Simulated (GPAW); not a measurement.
# GaN: what the settings do to the optical spectrum, part 2 of 2

Settings are changed, step by step, from a base run on GaN. The cell comes from an older database entry, whose edges can differ from later determinations, mostly by under a per cent.

GPAW 26.7.0; DFT, PBE, plane-wave PAW (GPAW data sets), scalar-relativistic, RPA, optical limit.

So far, electronic dielectric constant ε∞, mean over x, y and z (by symmetry where fewer were run): step 3 (dielectric function, RPA) 5.50.

The database entry behind the starting cell differs from later determinations by our own check (about 0.3 % short, ideal inner coordinate), so it need not match the best structure at ambient conditions.

### 7. Scissors of 1 eV

The input, df.py:

```python
from gpaw.response.df import DielectricFunction

df = DielectricFunction('full.gpw', frequencies={'type': 'nonlinear', 'domega0': 0.03, 'omega2': 8},
                        ecut=70,
                        eta=0.12,
                        nbands=35,
                        eshift=1,
                        txt='df.txt')
for direction in ['x', 'z']:
    df.get_dielectric_function(xc='RPA', direction=direction, filename=f'df_{direction}.csv')
```

The run is started by

```bash
$ OMP_NUM_THREADS=1 python df.py
```

Numbers of over 12 decimals in the logs are rounded to 6 here.

The log of the run:

```text
Using integrator: PointIntegrator
NonLinearFrequencyDescriptor(from 0.000 to 49.084 eV, 463 points)
Nonperiodic BCs:  [False False False]
Using integrator: PointIntegrator
NonLinearFrequencyDescriptor(from 0.000 to 49.084 eV, 463 points)
Nonperiodic BCs:  [False False False]

Calculating chi0 body with:
    Ground state adapter containing:
    Number of spins: 1
    Number of kpoints: 1008
    Number of irreducible kpoints: 112
    Number of completely occupied states: 8
    Number of partially occupied states: 8

    Linear response parametrization:
    q_c: [0.0, 0.0, 0.0]
[...]
Calculating chi0 optical extensions with:
    Ground state adapter containing:
    Number of spins: 1
    Number of kpoints: 1008
    Number of irreducible kpoints: 112
    Number of completely occupied states: 8
    Number of partially occupied states: 8

    Linear response parametrization:
    Number of frequency points: 463
    Planewave cutoff: 70.0
    Number of bands: 35
    Number of planewaves: 55
    Broadening (eta): 0.12
Integrating chi0 head and wings.

Symmetries of q_c:
    Direct symmetries (Uq -> q): 6
    Indirect symmetries (TUq -> q): 6
In total 12 allowed symmetries.

112 groups of equivalent kpoints. 88.888889% reduction.

Integral kind: spectral function wings
```

Run time: 16 s. Hardware: 1 thread of Arm Neoverse V1, shared host; peak memory 0.27 GiB.

This step gave:

```
electronic dielectric constant ε∞, mean over x, y and z (by symmetry where fewer were run) : 4.926
main peak of Im epsilon, first axis                                                        : 9.107 eV
```

The Im ε, E ∥ x has structure finer than the step of the table below, so its rows give means over 0.5 eV, whole bins alone (the curve runs from 0 to 14.0 eV). Peaks (eV: height): base run 2.66: 1.76, 3.14: 1.93, 4.02: 2.40, 6.39: 6.85, 8.09: 7.37, 11.79: 5.45; scissors of 1 eV 4.16: 1.93, 5.03: 2.41, 7.38: 6.84, 9.09: 7.38, 12.83: 5.44.

The runs together, line E ∥ x. Table of Im ε, E ∥ x by photon energy; means over each step:

```
photon energy (eV)  base run  scissors of 1 eV
               0.5    0.0177           0.00898
               1.0    0.0420            0.0191
               1.5     0.105            0.0323
               2.0     0.509            0.0535
               2.5     0.998             0.114
               3.0      1.35             0.515
               3.5      1.28              1.00
               4.0      2.02              1.37
               4.5      1.49              1.28
               5.0      2.83              2.03
               5.5      3.99              1.50
               6.0      6.03              2.84
               6.5      6.65              4.00
               7.0      6.50              6.04
               7.5      5.99              6.66
               8.0      6.97              6.51
               8.5      5.49              6.01
               9.0      5.35              6.97
               9.5      4.63              5.51
              10.0      3.97              5.37
              10.5      3.84              4.64
              11.0      4.24              3.98
              11.5      4.99              3.85
              12.0      5.05              4.25
              12.5      4.06              4.99
              13.0      3.14              5.08
              13.5      2.46              4.08
```

ε∞ goes from 5.50 to 4.93 and the main peak goes from 8.11 to 9.11 eV, at about the same cost with the bands' step included (this step alone took 16 s, against 16 s).

### 8. Scissors of 1.5 eV

Edit df.py of step 7 so:

```diff
@@ -6,3 +6,3 @@
                         nbands=35,
-                        eshift=1,
+                        eshift=1.5,
                         txt='df.txt')
```

The run is started by

```bash
$ OMP_NUM_THREADS=1 python df.py
```

The log of the run:

```text
Using integrator: PointIntegrator
NonLinearFrequencyDescriptor(from 0.000 to 49.084 eV, 463 points)
Nonperiodic BCs:  [False False False]
Using integrator: PointIntegrator
NonLinearFrequencyDescriptor(from 0.000 to 49.084 eV, 463 points)
Nonperiodic BCs:  [False False False]

Calculating chi0 body with:
    Ground state adapter containing:
    Number of spins: 1
    Number of kpoints: 1008
    Number of irreducible kpoints: 112
    Number of completely occupied states: 8
    Number of partially occupied states: 8

    Linear response parametrization:
    q_c: [0.0, 0.0, 0.0]
[...]
Calculating chi0 optical extensions with:
    Ground state adapter containing:
    Number of spins: 1
    Number of kpoints: 1008
    Number of irreducible kpoints: 112
    Number of completely occupied states: 8
    Number of partially occupied states: 8

    Linear response parametrization:
    Number of frequency points: 463
    Planewave cutoff: 70.0
    Number of bands: 35
    Number of planewaves: 55
    Broadening (eta): 0.12
Integrating chi0 head and wings.

Symmetries of q_c:
    Direct symmetries (Uq -> q): 6
    Indirect symmetries (TUq -> q): 6
In total 12 allowed symmetries.

112 groups of equivalent kpoints. 88.888889% reduction.

Integral kind: spectral function wings
```

Run time: 16 s. Hardware: 1 thread; peak memory 0.27 GiB.

Read-outs, printed or worked out from the files:

```
electronic dielectric constant ε∞, mean over x, y and z (by symmetry where fewer were run) : 4.699
main peak of Im epsilon, first axis                                                        : 9.605 eV
```

The Im ε, E ∥ x has structure finer than the step of the table below, so its rows give means over 0.5 eV, whole bins alone (the curve runs from 0 to 14.0 eV). Peaks (eV: height): base run 2.66: 1.76, 3.14: 1.93, 4.02: 2.40, 6.39: 6.85, 8.09: 7.37, 11.79: 5.45; scissors of 1.5 eV 4.16: 1.77, 4.65: 1.94, 5.56: 2.39, 7.91: 6.85, 9.62: 7.43, 13.25: 5.44.

The runs together, line E ∥ x. The Im ε, E ∥ x by photon energy; means over each step:

```
photon energy (eV)  base run  scissors of 1.5 eV
               0.5    0.0177             0.00695
               1.0    0.0420              0.0145
               1.5     0.105              0.0236
               2.0     0.509              0.0360
               2.5     0.998              0.0567
               3.0      1.35               0.117
               3.5      1.28               0.517
               4.0      2.02                1.01
               4.5      1.49                1.37
               5.0      2.83                1.29
               5.5      3.99                2.02
               6.0      6.03                1.50
               6.5      6.65                2.84
               7.0      6.50                4.00
               7.5      5.99                6.05
               8.0      6.97                6.67
               8.5      5.49                6.52
               9.0      5.35                6.01
               9.5      4.63                6.99
              10.0      3.97                5.50
              10.5      3.84                5.38
              11.0      4.24                4.64
              11.5      4.99                3.99
              12.0      5.05                3.85
              12.5      4.06                4.25
              13.0      3.14                5.00
              13.5      2.46                5.08
```

ε∞ goes from 5.50 to 4.70 and the main peak goes from 8.11 to 9.60 eV, at about the same cost with the bands' step included (this step alone took 16 s, against 16 s).

### 9. Cost and result

Times include the step that made the bands; memory is that of the last step alone.

Times are for 1 thread of Arm Neoverse V1, shared host. Results by setting:

```
no.                       run  electronic dielectric constant ε∞, mean over x, y and z (by symmetry where fewer were run)  main peak of Im epsilon, first axis (eV)     time  memory (GiB)
  1  dielectric function, RPA                                                                                       5.502                                     8.110  2.3 min          0.27
  2       scissors of 0.25 eV                                                                                       5.338                                     8.362  2.3 min          0.27
  3        scissors of 0.5 eV                                                                                       5.189                                     8.612  2.3 min          0.27
  4       scissors of 0.75 eV                                                                                       5.053                                     8.860  2.3 min          0.27
  5          scissors of 1 eV                                                                                       4.926                                     9.107  2.3 min          0.27
  6        scissors of 1.5 eV                                                                                       4.699                                     9.605  2.3 min          0.27
```

### 10. Summary of results

```yaml
electronic_dielectric_constant_eps_infinity_mean_over_x_y_and_z_by_symmetry_where_fewer_were_run_rpa: 5.50
main_peak_of_im_epsilon_first_axis: 8.11 eV
```

In words: ε∞ moves most in “scissors of 1.5 eV” (-15 %), “scissors of 1 eV” (-10 %) and “scissors of 0.75 eV” (-8 %). On the mesh the gap is 2.02 eV and the least direct gap 2.02 eV. Across the runs of step 9 the electronic dielectric constant ε∞, mean over x, y and z (by symmetry where fewer were run) runs from 4.70 (scissors of 1.5 eV) to 5.50 (dielectric function, RPA). Excitons and phonon-assisted transitions are missing; PBE gaps are as a rule too small, which pulls the onset down and ε∞ up. The sum runs over mesh points, so small or evenly spaced maxima can still be ripples of the mesh.

[Machine, clock and banner lines and Python warnings are left out of the logs.]

[Logs are printed without paths, hosts, clocks, repeated set-up lines and the standing remarks that a program may print on its own settings, such as how far it seeks lower states.]

[Hosts, paths, dates, database ids (printed as entryN), source tags and the programs' standing remarks are cut or masked in the printed files.]
